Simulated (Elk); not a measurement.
# Optical spectrum of TiSe2, level by level

Aim: to see which settings the spectrum of TiSe2 depends on, and what each costs. The cell comes from an older database entry, whose edges can differ from later determinations, mostly by under a per cent.

Calculated with Elk 11.2.3 (patched build); DFT, LDA, all-electron APW+lo, Dirac cores, scalar-relativistic bands, independent-particle optical response without local fields.

Report form: the programs' logs are mostly left out.

## Step 1: The starting structure

It takes space group P-3m1 (No. 164, trigonal). Conventional cell: a = 3.536 Å, b = 3.536 Å, c = 6.004 Å, α = 90.00°, β = 90.00°, γ = 120.00°. Nearest to Se lie 3 Ti at 2.55 Å. Ti has 6 Se at 2.55 Å nearest. Farther neighbours and most contacts between anions are not listed.

## Step 2: Ground state

The self-consistent density comes first; it also tells whether there is a gap, which decides the occupations and the need for a Drude term.

This step: DFT, LDA, all-electron APW+lo, Dirac cores, scalar-relativistic bands, ground state (Elk 11.2.3 (patched build)).

File elk.in:

```
tasks
  0
  120

xctype
  3

nempty
  9

lorbcnd
  .true.

rgkmax
  7.0

swidth
  0.0018375

maxscl
  100

epsengy
  1e-05

sppath
  './'

avec
  6.682071576697 0.000000000000 0.000000000000
  -3.341035788348 5.786843735325 0.000000000000
  0.000000000000 0.000000000000 11.345915652253

atoms
  2
  'Se.in'
  2
  0.666666666667 0.333333333333 0.744800000000   0.000 0.000 0.000
  0.333333333333 0.666666666667 0.255200000000   0.000 0.000 0.000
  'Ti.in'
  1
  0.000000000000 0.000000000000 0.000000000000   0.000 0.000 0.000

ngridk
  9 9 5
```

The run is started by

```console
> OMP_NUM_THREADS=4 elk
```

Wall time 15 s (4 threads of Arm Neoverse V1, shared host); peak memory 0.12 GiB; 55 s of CPU time.

Read-outs, printed or worked out from the files:

* total energy: -5706 Ha
* Fermi energy: 5.159 eV
* DOS at the Fermi level: 0.7830 states/eV/cell

There are states at the Fermi level within the smearing, so the occupations stay smeared and the carriers get a Drude term.

## Step 3: Independent particles

With the density converged, the vertical transitions are summed over the zone.

This step: DFT, LDA, all-electron APW+lo, Dirac cores, scalar-relativistic bands, independent-particle optical response without local fields (Elk 11.2.3 (patched build)).

Edit elk.in of step 2 so:

```diff
@@ -1,4 +1,10 @@
 tasks
-  0
-  120
+  121
+
+optcomp
+  1 1
+  3 3
+
+intraband
+  .true.
 
@@ -17,9 +23,7 @@
 swidth
-  0.0018375
+  0.0055124
 
-maxscl
-  100
-
-epsengy
-  1e-05
+wplot
+  400 100 0
+  0.0 0.58799
```

The run is started by

```console
> OMP_NUM_THREADS=4 elk
```

Wall time 1.8 s (4 threads); peak memory 0.04 GiB.

Numbers from this step:

```
Drude plasma energy, first axis : 2.160 eV
```

The Im ε has structure finer than the step of the table below, so its rows give means over 0.5 eV, whole bins alone (the curve runs from 0.32 to 16.0 eV). Peaks (eV: height): E ∥ x 0.96: 40.8; E ∥ z 0.72: 9.04, 1.72: 9.11, 3.56: 13.3, 8.08: 6.67.

Sum at mesh points, not converged in k. The Im ε by photon energy; means over each step:

```tsv
photon energy (eV)	E ∥ x	E ∥ z
1.0	36.6	7.20
1.5	23.6	7.69
2.0	8.70	5.71
2.5	9.83	6.93
3.0	9.62	8.29
3.5	10.7	12.3
4.0	10.2	11.5
4.5	9.01	10.2
5.0	6.83	7.60
5.5	5.21	6.30
6.0	3.83	5.36
6.5	2.50	3.98
7.0	2.58	4.11
7.5	2.87	4.76
8.0	4.28	6.18
8.5	5.02	5.65
9.0	4.68	5.20
9.5	4.52	3.79
10.0	4.38	3.38
10.5	3.39	3.78
11.0	3.22	3.49
11.5	2.71	2.85
12.0	2.30	2.42
12.5	2.23	2.14
13.0	2.04	2.16
13.5	1.59	1.53
14.0	1.65	1.44
14.5	1.26	1.03
15.0	0.982	0.784
15.5	0.863	0.693
```

## Step 4: Ground state with PBE

The potential changes, so the ground state is converged anew from the last density.

This step: DFT, PBE, all-electron APW+lo, Dirac cores, scalar-relativistic bands, ground state (Elk 11.2.3 (patched build)).

Edit elk.in of step 3 so:

```diff
@@ -1,13 +1,7 @@
 tasks
-  121
-
-optcomp
-  1 1
-  3 3
-
-intraband
-  .true.
+  1
+  120
 
 xctype
-  3
+  20
 
@@ -23,7 +17,9 @@
 swidth
-  0.0055124
+  0.0018375
 
-wplot
-  400 100 0
-  0.0 0.58799
+maxscl
+  100
+
+epsengy
+  1e-05
```

The run is started by

```console
> OMP_NUM_THREADS=4 elk
```

The job ended after 20 s (4 threads; peak memory 0.12 GiB).

Numbers from this step:

| Property | Result |
| --- | --- |
| total energy | -5714 Ha |
| Fermi energy | 5.508 eV |
| DOS at the Fermi level | 0.7847 states/eV/cell |

## Step 5: Functional PBE

The cell stays as it is, so only the potential changes with the functional.

This step: DFT, PBE, all-electron APW+lo, Dirac cores, scalar-relativistic bands, independent-particle optical response without local fields (Elk 11.2.3 (patched build)).

Edit elk.in of step 4 so:

```diff
@@ -1,4 +1,10 @@
 tasks
-  1
-  120
+  121
+
+optcomp
+  1 1
+  3 3
+
+intraband
+  .true.
 
@@ -17,9 +23,7 @@
 swidth
-  0.0018375
+  0.0055124
 
-maxscl
-  100
-
-epsengy
-  1e-05
+wplot
+  400 100 0
+  0.0 0.58799
```

The run is started by

```console
> OMP_NUM_THREADS=4 elk
```

Elapsed: 1.9 s, on 4 threads; peak memory 0.04 GiB.

Read-outs, printed or worked out from the files:

```
Drude plasma energy, first axis : 2.073 eV
```

The runs together, line E ∥ x. The Im ε, E ∥ x by photon energy; read off at these points:

```tsv
photon energy (eV)	base run	functional PBE
0.50	13.5	11.5
1.00	40.0	37.5
1.50	23.3	25.5
2.00	7.54	7.46
2.50	10.2	10.0
3.00	9.40	9.29
3.50	10.9	10.9
3.56	11.0	11.2
4.00	10.4	10.2
4.50	9.16	9.11
5.00	6.72	6.67
5.50	5.18	5.10
6.00	3.93	3.91
6.50	2.43	2.34
7.00	2.60	2.34
7.50	2.84	2.83
8.00	4.44	3.58
8.50	5.10	4.96
9.00	4.63	4.69
9.50	4.34	4.24
10.00	4.27	4.70
10.50	3.31	3.61
11.00	3.39	3.38
11.50	2.67	2.78
12.00	2.19	2.29
12.50	2.23	2.29
13.00	2.10	2.09
13.50	1.55	1.58
14.00	1.73	1.71
14.50	1.23	1.26
15.00	0.952	0.958
15.50	0.853	0.897
```

The Drude plasma energy along the first axis goes from 2.16 to 2.07 eV, at 1.3 times the base run's time with the bands' step included (this step alone took 1.9 s, against 1.8 s).

## Step 6: Ground state with TB-mBJ

This step: DFT, mBJ, all-electron APW+lo, Dirac cores, scalar-relativistic bands, ground state (Elk 11.2.3 (patched build)).

Edit elk.in of step 5 so:

```diff
@@ -1,13 +1,10 @@
 tasks
-  121
-
-optcomp
-  1 1
-  3 3
-
-intraband
-  .true.
+  1
+  120
 
 xctype
-  20
+  100 208 12
+
+metagga
+  .true.
 
@@ -23,7 +20,9 @@
 swidth
-  0.0055124
+  0.0018375
 
-wplot
-  400 100 0
-  0.0 0.58799
+maxscl
+  100
+
+epsengy
+  1e-05
```

The run is started by

```console
> OMP_NUM_THREADS=4 elk
```

Wall time 3.2 min (4 threads); peak memory 0.32 GiB.

This step gave:

| Quantity | Value |
| --- | --- |
| Fermi energy | 5.863 eV |
| DOS at the Fermi level | 0.6295 states/eV/cell |

## Step 7: Functional TB-mBJ

TB-mBJ opens gaps towards measured values at semilocal cost, and tends to narrow the bands.

This step: DFT, mBJ, all-electron APW+lo, Dirac cores, scalar-relativistic bands, independent-particle optical response without local fields (Elk 11.2.3 (patched build)).

Edit elk.in of step 6 so:

```diff
@@ -1,4 +1,10 @@
 tasks
-  1
-  120
+  121
+
+optcomp
+  1 1
+  3 3
+
+intraband
+  .true.
 
@@ -20,9 +26,7 @@
 swidth
-  0.0018375
+  0.0055124
 
-maxscl
-  100
-
-epsengy
-  1e-05
+wplot
+  400 100 0
+  0.0 0.58799
```

The run is started by

```console
> OMP_NUM_THREADS=4 elk
```

Run time: 2 s. Hardware: 4 threads; peak memory 0.06 GiB.

Read-outs, printed or worked out from the files:

```
Drude plasma energy, first axis : 1.505 eV
```

TB-mBJ gaps from this build of Elk lie 0.1 to 0.25 eV off published all-electron values in test cases.

The runs together, line E ∥ x. Table of Im ε, E ∥ x by photon energy; read off at these points:

```tsv
photon energy (eV)	base run	functional TB-mBJ
0.50	13.5	14.7
1.00	40.0	22.7
1.40	30.8	26.9
1.50	23.3	26.5
2.00	7.54	10.3
2.50	10.2	8.55
3.00	9.40	12.1
3.36	10.5	13.9
3.50	10.9	12.7
3.56	11.0	12.1
4.00	10.4	11.1
4.50	9.16	9.70
5.00	6.72	5.81
5.50	5.18	4.80
6.00	3.93	3.36
6.50	2.43	1.76
7.00	2.60	1.45
7.50	2.84	1.72
8.00	4.44	2.11
8.50	5.10	3.16
9.00	4.63	4.78
9.50	4.34	4.67
10.00	4.27	4.99
10.50	3.31	4.74
11.00	3.39	3.65
11.50	2.67	3.17
12.00	2.19	2.98
12.50	2.23	2.55
13.00	2.10	2.24
13.50	1.55	2.09
14.00	1.73	1.65
14.50	1.23	1.62
15.00	0.952	1.19
15.50	0.853	1.09
```

The Drude plasma energy along the first axis goes from 2.16 to 1.51 eV, at 11 times the base run's time with the bands' step included (this step alone took 2 s, against 1.8 s).

## Step 8: Ground state with TB-mBJ and spin-orbit coupling

This step: DFT, mBJ, all-electron APW+lo, Dirac cores, scalar-relativistic bands with second-variational spin-orbit coupling, ground state (Elk 11.2.3 (patched build)).

Edit elk.in of step 7 so:

```diff
@@ -1,10 +1,4 @@
 tasks
-  121
-
-optcomp
-  1 1
-  3 3
-
-intraband
-  .true.
+  1
+  120
 
@@ -25,8 +19,16 @@
 
+spinorb
+  .true.
+
+cmagz
+  .true.
+
 swidth
-  0.0055124
+  0.0018375
 
-wplot
-  400 100 0
-  0.0 0.58799
+maxscl
+  100
+
+epsengy
+  1e-05
```

The run is started by

```console
> OMP_NUM_THREADS=4 elk
```

The job ended after 1.8 min (4 threads; peak memory 0.88 GiB; 6.8 min of CPU time).

This step gave:

```
Fermi energy           : 5.860 eV
DOS at the Fermi level : 0.5641 states/eV/cell
total moment           : 5.44e-24 μB
```

## Step 9: Spin-orbit coupling, TB-mBJ

Spin-orbit coupling splits p, d and f bands, most on heavy atoms, and doubles the states to solve for.

This step: DFT, mBJ, all-electron APW+lo, Dirac cores, scalar-relativistic bands with second-variational spin-orbit coupling, independent-particle optical response without local fields (Elk 11.2.3 (patched build)).

Edit elk.in of step 8 so:

```diff
@@ -1,4 +1,10 @@
 tasks
-  1
-  120
+  121
+
+optcomp
+  1 1
+  3 3
+
+intraband
+  .true.
 
@@ -26,9 +32,7 @@
 swidth
-  0.0018375
+  0.0055124
 
-maxscl
-  100
-
-epsengy
-  1e-05
+wplot
+  400 100 0
+  0.0 0.58799
```

The run is started by

```console
> OMP_NUM_THREADS=4 elk
```

The job ended after 6.9 s (4 threads; peak memory 0.06 GiB).

This step gave:

```
Drude plasma energy, first axis : 1.528 eV
```

TB-mBJ gaps from this build of Elk lie 0.1 to 0.25 eV off published all-electron values in test cases.

The runs together, line E ∥ x. Table of Im ε, E ∥ x by photon energy; read off at these points:

```tsv
photon energy (eV)	functional TB-mBJ	spin-orbit coupling, TB-mBJ
0.50	14.7	13.6
1.00	22.7	23.8
1.12	26.6	27.5
1.40	26.9	25.3
1.50	26.5	27.0
2.00	10.3	10.5
2.50	8.55	8.77
3.00	12.1	12.1
3.32	13.9	13.9
3.36	13.9	13.8
3.50	12.7	12.4
4.00	11.1	11.0
4.50	9.70	9.58
5.00	5.81	5.89
5.50	4.80	4.79
6.00	3.36	3.34
6.50	1.76	1.79
7.00	1.45	1.47
7.50	1.72	1.78
8.00	2.11	2.22
8.50	3.16	3.23
9.00	4.78	4.70
9.50	4.67	4.64
10.00	4.99	5.00
10.24	5.30	5.19
10.50	4.74	4.75
11.00	3.65	3.60
11.50	3.17	3.21
12.00	2.98	2.96
12.50	2.55	2.52
13.00	2.24	2.25
13.50	2.09	2.09
14.00	1.65	1.65
14.50	1.62	1.61
15.00	1.19	1.19
15.50	1.09	1.09
```

Against “functional TB-mBJ”: The Drude plasma energy along the first axis goes from 1.51 to 1.53 eV, in 59 % of that run's time with the bands' step included (this step alone took 6.9 s, against 2 s). Some of the saving comes from restarting its ground state from the converged density.

## Step 10: Runs side by side

Times include the step that made the bands; memory is that of the last step alone.

Times are for 4 threads of Arm Neoverse V1, shared host. The runs compared:

```tsv
no.	run	Drude plasma energy, first axis (eV)	time	memory (GiB)
1	independent particles	2.160	17 s	0.04
2	functional PBE	2.073	22 s	0.04
3	functional TB-mBJ	1.505	3.2 min	0.06
4	spin-orbit coupling, TB-mBJ	1.528	1.9 min	0.06
```

## Step 11: Outcome

```json
{"Drude plasma energy, first axis": "2.16 eV"}
```

In words: The Drude plasma energy along the first axis moves most in “functional TB-mBJ” (-30 %), “functional PBE” (-4 %) and “spin-orbit coupling, TB-mBJ, against functional TB-mBJ” (+2 %). Along x the bare Drude plasma energy is 2.2 eV; Re ε first rises through zero at 0.32 eV, far lower, because interband transitions screen the carriers. Im ε is 21 there, so the loss peak at that energy is weak. Across the runs of step 10 the Drude plasma energy, first axis runs from 1.51 eV (functional TB-mBJ) to 2.16 eV (independent particles), while the wall time spans a factor of 11. The carriers' damping of 0.15 eV is typed, not computed; at 0.8 eV the carriers give 4 % of Im ε along the first axis; the rest comes from the sum over bands, which at low energy also holds close bands and the noise of the mesh. The run has no spin polarisation; magnetic order or correlation, untested here, could change the spectrum. In the base run the sum runs over mesh points 0.23 Å⁻¹ apart with no interpolation, so peaks are partly noise of the mesh, and the Drude plasma energy, a sum over the Fermi surface, isn't converged.

[Machine, clock and banner lines and Python warnings are left out of the logs.]

[Logs are printed without paths, hosts, clocks, repeated set-up lines and the standing remarks that a program may print on its own settings, such as how far it seeks lower states.]

[Hosts, paths, dates, database ids (printed as entryN), source tags and the programs' standing remarks are cut or masked in the printed files.]
